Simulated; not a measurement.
# TaC (Fm-3m) at temperature and pressure, part 2 of 4

How does compression alter the response of TaC to heat?

DFT RPBE, scalar-relativistic, plane waves, PAW.

So far. Step 2 (Probe on a coarse mesh): The start is under 11 GPa at this level and looks like a metal on this mesh.

The database entry behind the starting cell differs from later determinations by our own check (0.1 to 0.3 % short, probably kX units), so it need not match the best structure at ambient conditions.

### 5. Tight relaxation

The relaxation is repeated with tighter thresholds on force and stress, since phonons are sensitive to what is left; a change of mesh or smearing in the input moves the cell too.

input.yaml

```yaml
crystal:
  lattice:
    - [0.0, 2.2474797321, 2.2474797321]
    - [2.2474797321, 0.0, 2.2474797321]
    - [2.2474797321, 2.2474797321, 0.0]
  atoms:
    - { symbol: Ta, position: [0.0, 0.0, 0.0] }
    - { symbol: C, position: [0.5, 0.5, 0.5] }
kpoints:
  mp_grid: { grid: [16, 16, 16] }
hamiltonian:
  xc: rpbe
scf:
  occupations: { method: methfessel_paxton, width: 0.2 }
output:
  forces: true
  stress: true
  eigenvalues: true
relax:
  adjacent_minimum: "off"
  f_tol: 0.001
  max_steps: 60
  cell: { stress_tol: 0.01 }
```

Launch:

```
dft run input.yaml --threads 4 --pin off --max-ram 8192MiB --backend cpu --events-out ev --progress --plain --runs-dir out
```

Numbers of over 12 decimals in the logs are rounded to 6 here.

The log of the run:

```text
[...]
Crystal: 2 atoms, lattice volume = 22.705 Å³
Basis set: ecut = 420 eV, 459 PW (Γ), exchange–correlation on 48×48×48 points (8 copies of the dense FFT grid, shifted against one another)
Bands: 13, of which v1, the nominal top of the filled ones, is band 9 counted from 1 (8 counted from 0)
Symmetry: 48 space group operations
[...]
k-points: 145 of 4096
[...]
k-point 144: bands = [... 5 lower, 14.3743, 14.6194, 14.6194, 21.1327, 21.1327, 23.5290, 24.3435, 25.6440]
--- Relaxed structure (3 steps of the walk, 3 accepted, 1 SCFs on fresh bases) ---
[...]
cell:  # Å, volume = 22.7029 Å³
    - [0, 2.247419, 2.247419]
    - [2.247419, 0, 2.247419]
    - [2.247419, 2.247419, 0]
  atoms:
    - { symbol: Ta, position: [0, 0, 0] }
    - { symbol: C, position: [0.5, 0.5, 0.5] }
[key lines of the parts left out:]
SCF converged after 5 iterations
Free energy (F): -10198.172798 eV
Fermi energy:    19.552909 eV
P = ⅓ Tr σ = -0.0002 GPa (-0.002 kbar)
```

The job ended after 2.6 s (4 threads of Arm Neoverse V2, shared host; peak memory 0.34 GiB).

Little changed from the start: no atom moved by 0.005 Å and no cell edge by 0.1 %.

This step gave:

```
pressure : -2.23e-4 GPa
```

The residual pressure is -2.2e-4 GPa, small enough for phonons.

### 6. Relaxation under pressure, pressure 2 GPa

The study at pressure needs a start near its own equilibrium, so the cell is first relaxed to that pressure.

input.yaml, the sections that differ from step 5:

```yaml
crystal:
  lattice:
    - [0.0, 2.247418617, 2.247418617]
    - [2.247418617, 0.0, 2.247418617]
    - [2.247418617, 2.247418617, 0.0]
  atoms:
    - { symbol: Ta, position: [0.0, 0.0, 0.0] }
    - { symbol: C, position: [0.5, 0.5, 0.5] }
relax:
  adjacent_minimum: "off"
  f_tol: 0.001
  max_steps: 60
  cell: { stress_tol: 0.05, p_target: 2.0 }
# kpoints, hamiltonian, scf, output: as in step 5
```

The log of the run:

```text
[...]
Crystal: 2 atoms, lattice volume = 22.703 Å³
Basis set: ecut = 420 eV, 459 PW (Γ), exchange–correlation on 48×48×48 points (8 copies of the dense FFT grid, shifted against one another)
Bands: 13, of which v1, the nominal top of the filled ones, is band 9 counted from 1 (8 counted from 0)
Symmetry: 48 space group operations
[...]
k-points: 145 of 4096
[...]
k-point 144: bands = [... 5 lower, 14.4800, 14.7334, 14.7334, 21.2763, 21.2763, 23.7002, 24.5252, 25.8431]
--- Relaxed structure (3 steps of the walk, 3 accepted, 1 SCFs on fresh bases) ---
[...]
cell:  # Å, volume = 22.5620 Å³
    - [0, 2.242758, 2.242758]
    - [2.242758, 0, 2.242758]
    - [2.242758, 2.242758, 0]
  atoms:
    - { symbol: Ta, position: [0, 0, 0] }
    - { symbol: C, position: [0.5, 0.5, 0.5] }
[key lines of the parts left out:]
SCF converged after 4 iterations
Free energy (F): -10198.171943 eV
Fermi energy:    19.684037 eV
P = ⅓ Tr σ = 1.9743 GPa (19.743 kbar)
```

It took 2.7 s on 4 threads; peak memory 0.34 GiB.

The steps of the relaxation:

```
step  energy less that of the first step (eV)  largest force component (eV/Å)  pressure (GPa)  volume (Å³)
   1                                   0.0000                          0.0000            0.00        22.70
   2                                   0.0020                          0.0000            3.33        22.47
   3                                   0.0006                          0.0000            1.99        22.56
  4*                                   0.0009                          0.0000            1.97        22.56
```

Relaxation steps marked * repeat the geometry before them on a plane-wave basis chosen anew for their cell, so energy and pressure can jump there.

The run keeps the 48 symmetry operations that it works with, so distortions that break them were not tested.

```csv
"conventional cell, symmetrised",before,after,change
a (Å),4.495,4.486,-0.2 %
b (Å),4.495,4.486,-0.2 %
c (Å),4.495,4.486,-0.2 %
volume (Å³/atom),11.35,11.28,-0.6 %
```

Final coordinates:

```xyz
2
Lattice="0.0000 2.2428 2.2428 2.2428 0.0000 2.2428 2.2428 2.2428 0.0000" Properties=species:S:1:pos:R:3 pbc="T T T"
Ta    0.0000    0.0000    0.0000
C     2.2428    2.2428    2.2428
```

Numbers from this step:

```
pressure        : 1.974 GPa
volume per atom : 11.28 Å³
```

The cell shrank by 0.6 % in volume.

### 7. The quasi-harmonic study, pressure 2 GPa

Thermal expansion follows from how the free energy of the vibrations (and of the electrons in a metal) changes with strain, so the program makes strained cells, their phonons and a fit in one run.

input.yaml, the sections that differ from step 6:

```yaml
crystal:
  lattice:
    - [0.0, 2.242758273, 2.242758273]
    - [2.242758273, 0.0, 2.242758273]
    - [2.242758273, 2.242758273, 0.0]
  atoms:
    - { symbol: Ta, position: [0.0, 0.0, 0.0] }
    - { symbol: C, position: [0.5, 0.5, 0.5] }
output:
  eigenvalues: true
phonons:
  method: dfpt
  qmesh: [4, 4, 4]
  temperatures: { t_max: 1200.0, t_step: 50 }
  thermal_expansion: { pressure: 2.0 }
# kpoints, hamiltonian, scf: as in step 6
# relax: removed
```

The log of the run:

```text
[...]
Crystal: 2 atoms, lattice volume = 22.562 Å³
Basis set: ecut = 487.2 eV, 537 PW (Γ), exchange–correlation on 48×48×48 points (8 copies of the dense FFT grid, shifted against one another)
Bands: 13, of which v1, the nominal top of the filled ones, is band 9 counted from 1 (8 counted from 0)
Symmetry: 48 space group operations
[...]
k-points: 145 of 4096
[...]
SCF iter   1: F=—  HF=-10198.174431 eV  |F-HF|=—  |Δ(HF+E_count)|=         —  Δρ=2.81e-3  dr2=7.49e-4  ethr=1.77e-3  ⟨swp⟩=5.2  Hψ=9438  notcnv=0
[...]
SCF iter   7: F=-10198.174600 eV  HF=-10198.174600 eV  |F-HF|=5.46e-12  |Δ(HF+E_count)|=  2.73e-11  S|Δr|=    0.00e0  Δρ=1.67e-7  dr2=2.68e-12  ethr=1.00e-12  ⟨swp⟩=6.7  Hψ=8277  notcnv=0
SCF 1 converged in 7 iterations: F = -10198.174600 eV  dr2 = 2.68e-12
[...]
relax step   1: F+E_penalty+E_count = -10198.17459980 eV  Δ(F+E_penalty+E_count) = +0.000e0 eV  max|allowed force component| = 2.143e-29 eV/Å  Δτ_max = 0.0000 Å  (7 SCF iters, accepted)
SCF converged after 7 iterations
[...]
Free energy (F): -10198.174600 eV
[...]
Internal energy: -10198.177862 eV  (E = F + TS)
E sigma→0 (E₀):  -10198.175415 eV
Entropy (-TS):   0.003263 eV (1.631 meV/atom)
Fermi energy:    19.683608 eV
[...]
--- Stress (GPa, compression-positive) ---
        1.935803      -0.000000       0.000000
        0.000000       1.935803       0.000000
        0.000000       0.000000       1.935803
  P = ⅓ Tr σ = 1.9358 GPa (19.358 kbar)
--- Band table (eV; the first three rows and the last of 145) ---
  k-point 0: bands = [... 5 lower, 18.4095, 18.4095, 18.4095, 19.2078, 19.2078, 19.2078, 20.3354, 20.3354]
  k-point 1: bands = [... 5 lower, 17.8030, 18.1404, 18.1404, 18.8757, 18.8757, 19.5744, 21.1499, 21.1499]
  k-point 2: bands = [... 5 lower, 16.7730, 17.2766, 17.2766, 19.0553, 19.0553, 19.9821, 22.4635, 22.4635]
  k-point 144: bands = [... 5 lower, 14.4799, 14.7332, 14.7332, 21.2758, 21.2758, 23.7002, 24.5249, 25.8434]
── thermal expansion: 3 new cells, 3 in all ──
thermal expansion: relaxation of cell 2
thermal expansion: relaxation of cell 3
── thermal expansion: 2 new cells, 5 in all ──
thermal expansion: relaxation of cell 4
thermal expansion: lower-state search of cell 4
thermal expansion: electrons of cell 4
thermal expansion: phonons of cell 4
thermal expansion, phonons of cell 4: automatic band count: the SCF goes on with 17 bands, as 13 were too few: they end inside the smearing window of the response
thermal expansion: relaxation of cell 5
thermal expansion: electrons of cell 1
thermal expansion: electrons of cell 2
thermal expansion: electrons of cell 3
thermal expansion: electrons of cell 5
thermal expansion: phonons of cell 5
[...]
── thermal expansion: 5 new cells, 10 in all ──
thermal expansion: relaxation of cell 6
thermal expansion: relaxation of cell 7
thermal expansion: relaxation of cell 8
thermal expansion: relaxation of cell 9
thermal expansion: relaxation of cell 10
thermal expansion: electrons of cell 6
thermal expansion: electrons of cell 7
thermal expansion: electrons of cell 8
thermal expansion: electrons of cell 9
thermal expansion: electrons of cell 10
thermal expansion: phonons of cell 6
[...]
thermal expansion: phonons of cell 7
[...]
--- Relaxed structure (1 steps of the walk, 1 accepted, 0 SCFs on fresh bases) ---
  F+E_penalty+E_count = -10198.17459980 eV   max|allowed force component| = 2.143e-29 eV/Å
  atoms:
    - { symbol: Ta, position: [0.0, 0.0, 0.0] }
    - { symbol: C, position: [0.500000, 0.500000, 0.500000] }
--- Thermal expansion: 10 cells in 3 rounds, 2 GPa ---
  no lower state was reached at cell 4; its state was not examined: fill_not_monotonic
  without vibrations: a 3.17153, b 3.17153, c 3.17153 Å, V 22.5575 Å³, B 321.31 GPa
  at 0 K: a 3.17710, b 3.17710, c 3.17710 Å, V 22.6765 Å³, B 315.83 GPa
  zero-point expansion: a +0.176, b +0.176, c +0.176, V +0.528 %
      T/K        a/Å        b/Å        c/Å       V/Å³ | expansion of a, b, c, V (1e-6/K)   | that of V in the mean from 25 °C | C_P, C_V (J/mol K of the cell) | B_T, B_S (GPa)
     0.00    3.17710    3.17710    3.17710    22.6765 |    0.00    0.00    0.00    0.00 |   11.24 |     0.000     0.000 |   315.83   315.83
   150.00    3.17818    3.17818    3.17818    22.6998 |    4.21    4.21    4.21   12.64 |   15.70 |    24.787    24.684 |   313.00   314.30
   298.15    3.18065    3.18065    3.18065    22.7527 |    6.09    6.09    6.09   18.28 |       - |    38.058    37.638 |   307.66   311.09
   400.00    3.18276    3.18276    3.18276    22.7979 |    6.84    6.84    6.84   20.52 |   19.50 |    43.081    42.380 |   303.43   308.45
   550.00    3.18620    3.18620    3.18620    22.8720 |    7.54    7.54    7.54   22.61 |   20.82 |    47.213    46.063 |   296.77   304.18
   700.00    3.18993    3.18993    3.18993    22.9524 |    8.03    8.03    8.03   24.10 |   21.84 |    49.623    47.994 |   289.73   299.56
   850.00    3.19388    3.19388    3.19388    23.0378 |    8.46    8.46    8.46   25.39 |   22.70 |    51.314    49.168 |   282.34   294.67
  1000.00    3.19804    3.19804    3.19804    23.1279 |    8.88    8.88    8.88   26.64 |   23.49 |    52.687    49.974 |   274.60   289.51
  1150.00    3.20240    3.20240    3.20240    23.2227 |    9.31    9.31    9.31   27.92 |   24.25 |    53.925    50.584 |   266.50   284.10
  1200.00    3.20390    3.20390    3.20390    23.2554 |    9.46    9.46    9.46   28.37 |   24.50 |    54.326    50.759 |   263.72   282.25
  the static fit leaves 0.000 meV an atom of the energies and, of the stresses, 0.000 GPa of each cell's largest along a strain (root mean squares over the cells), whose Pulay part it has at -0.008 GPa
  vibrations' free energy: its fit passes through its cells
  the electrons' free energy at temperature is in it; its fit leaves 0.0001 meV an atom at the most
  free energies summed between the sampled wave vectors
  estimated error of the fitted expansion in any direction: up to 0.017e-6/K, at 1200 K, with few degrees of freedom (an estimate, not a bound: it was exceeded on models of known expansion)
  by sums over the sampled wave vectors an expansion of the volume parts by up to 0.64e-6/K
  by a static energy of one degree less an expansion of the volume parts by up to 0.02e-6/K
```

It took 21 min on 4 threads; peak memory 3.7 GiB.

This step gave:

```yaml
pressure: 1.936 GPa
volume_expansion_coefficient_at_298_k: 18.27 1e-6/K
c_p_at_298_k: 19.03 J/mol-atom/K
entropy_at_298_k: 21.64 J/mol-atom/K
isothermal_bulk_modulus_at_298_k: 307.7 GPa
grueneisen_parameter_at_298_k: 2.047
volume_at_298_k: 11.38 Å³/atom
principal_linear_expansion_coefficients_at_298_k: 6.092, 6.092, 6.092 1e-6/K
```

Strained cells of the study; zero-point energy where phonons were solved; the pressures are stresses at a fixed cutoff and can carry an offset from the finite basis. Expansion cells, by row:

| cell | \|a\| (Å) | \|b\| (Å) | \|c\| (Å) | V (Å³/atom) | E - E_lowest (meV/atom) | pressure, compression positive (GPa) | gap (eV) | zero-point energy (meV/atom) |
| --- | --- | --- | --- | --- | --- | --- | --- | --- |
| 1 | 3.172 | 3.172 | 3.172 | 11.28 | 0.001 | 1.927 | - | - |
| 2 | 3.197 | 3.197 | 3.197 | 11.55 | 3.051 | -5.371 | - | - |
| 3 | 3.147 | 3.147 | 3.147 | 11.01 | 9.792 | 9.995 | - | - |
| 4 | 3.172 | 3.172 | 3.172 | 11.28 | 0 | 1.924 | - | 68.61 |
| 5 | 3.188 | 3.188 | 3.188 | 11.45 | 0.452 | -2.73 | - | 66.84 |
| 6 | 3.2 | 3.2 | 3.2 | 11.58 | 4.107 | -6.107 | - | 65.48 |
| 7 | 3.214 | 3.214 | 3.214 | 11.74 | 11.77 | -9.792 | - | 63.91 |
| 8 | 3.14 | 3.14 | 3.14 | 10.95 | 14.36 | 12.15 | - | - |
| 9 | 3.156 | 3.156 | 3.156 | 11.11 | 4.579 | 6.881 | - | - |
| 10 | 3.235 | 3.235 | 3.235 | 11.97 | 29.97 | -14.93 | - | - |

Quasi-harmonic; a, b, c are the run's own cell vectors. Expansion, by row:

```
T (K)  a (Å)  b (Å)  c (Å)  alpha (deg)  beta (deg)  gamma (deg)  cell volume (Å³/cell)  alpha_a (1e-6/K)  alpha_b (1e-6/K)  alpha_c (1e-6/K)  alpha_V (1e-6/K)  C_P (J/mol-atom/K)  C_V (J/mol-atom/K)  S (J/mol-atom/K)  B_T (GPa)  B_S (GPa)  Grueneisen  extrapolation  fit error (1e-6/K)
    0  3.177  3.177  3.177           60          60           60                  22.68                 0                 0                 0                 0                   0                   0                 0      315.8      315.8           -              0                   0
   50  3.177  3.177  3.177           60          60           60                  22.68              1.59              1.59              1.59              4.76               4.336               4.334             1.622      315.5      315.7       2.366              0                   0
  100  3.178  3.178  3.178           60          60           60                  22.69              3.33              3.33              3.33              9.98               9.494               9.473             6.483      314.4      315.1       2.263              0                   0
  150  3.178  3.178  3.178           60          60           60                   22.7              4.21              4.21              4.21             12.64               12.39               12.34              10.9        313      314.3        2.19              0                   0
  200  3.179  3.179  3.179           60          60           60                  22.72              4.96              4.96              4.96             14.89               15.03               14.94             14.83      311.4      313.3       2.123              0                   0
  250   3.18   3.18   3.18           60          60           60                  22.73               5.6               5.6               5.6              16.8                17.3               17.15             18.44      309.5      312.2       2.076              0                   0
298.1  3.181  3.181  3.181           60          60           60                  22.75              6.09              6.09              6.09             18.28               19.03               18.82             21.64      307.7      311.1       2.047              0                   0
  300  3.181  3.181  3.181           60          60           60                  22.75              6.11              6.11              6.11             18.33               19.09               18.88             21.75      307.6      311.1       2.046              0                   0
  350  3.182  3.182  3.182           60          60           60                  22.78              6.51              6.51              6.51             19.54               20.47               20.19             24.81      305.5      309.8       2.028              0                0.01
  400  3.183  3.183  3.183           60          60           60                   22.8              6.84              6.84              6.84             20.52               21.54               21.19             27.61      303.4      308.4       2.017              0                0.01
  450  3.184  3.184  3.184           60          60           60                  22.82              7.11              7.11              7.11             21.32               22.38               21.96              30.2      301.3      307.1        2.01              0                0.01
  500  3.185  3.185  3.185           60          60           60                  22.85              7.34              7.34              7.34             22.01               23.05               22.56             32.59        299      305.6       2.007              0                0.01
  550  3.186  3.186  3.186           60          60           60                  22.87              7.54              7.54              7.54             22.61               23.61               23.03             34.82      296.8      304.2       2.006              0                0.01
  600  3.187  3.187  3.187           60          60           60                   22.9              7.72              7.72              7.72             23.15               24.07               23.42             36.89      294.5      302.7       2.007              0                0.01
  650  3.189  3.189  3.189           60          60           60                  22.93              7.88              7.88              7.88             23.64               24.46               23.73             38.84      292.1      301.1       2.009              0                0.01
  700   3.19   3.19   3.19           60          60           60                  22.95              8.03              8.03              8.03              24.1               24.81                  24             40.66      289.7      299.6       2.011              0                0.01
  750  3.191  3.191  3.191           60          60           60                  22.98              8.18              8.18              8.18             24.54               25.12               24.22             42.38      287.3        298       2.014              0                0.01
  800  3.193  3.193  3.193           60          60           60                  23.01              8.32              8.32              8.32             24.97                25.4               24.41             44.01      284.8      296.3       2.018              0                0.01
  850  3.194  3.194  3.194           60          60           60                  23.04              8.46              8.46              8.46             25.39               25.66               24.58             45.56      282.3      294.7       2.023              0                0.01
  900  3.195  3.195  3.195           60          60           60                  23.07               8.6               8.6               8.6             25.81                25.9               24.73             47.03      279.8        293       2.028              0                0.01
  950  3.197  3.197  3.197           60          60           60                   23.1              8.74              8.74              8.74             26.22               26.13               24.87             48.44      277.2      291.3       2.033              0                0.01
 1000  3.198  3.198  3.198           60          60           60                  23.13              8.88              8.88              8.88             26.64               26.34               24.99             49.79      274.6      289.5       2.039              0                0.01
 1050  3.199  3.199  3.199           60          60           60                  23.16              9.02              9.02              9.02             27.06               26.55                25.1             51.08      271.9      287.7       2.044              0                0.01
 1100  3.201  3.201  3.201           60          60           60                  23.19              9.16              9.16              9.16             27.49               26.76                25.2             52.32      269.2      285.9       2.051              0                0.01
 1150  3.202  3.202  3.202           60          60           60                  23.22              9.31              9.31              9.31             27.92               26.96               25.29             53.51      266.5      284.1       2.057              0                0.01
 1200  3.204  3.204  3.204           60          60           60                  23.26              9.46              9.46              9.46             28.37               27.16               25.38             54.66      263.7      282.2       2.064              0                0.02
```

(Part 2 of 4 ends here.)

[Logs are printed without paths, hosts, clocks, repeated set-up lines and the standing remarks that a program may print on its own settings, such as how far it seeks lower states.]

[Hosts, paths, dates, database ids (printed as entryN), source tags and the programs' standing remarks are cut or masked in the printed files.]

[A step with changed settings may run another functional than the one named; its input shows which.]
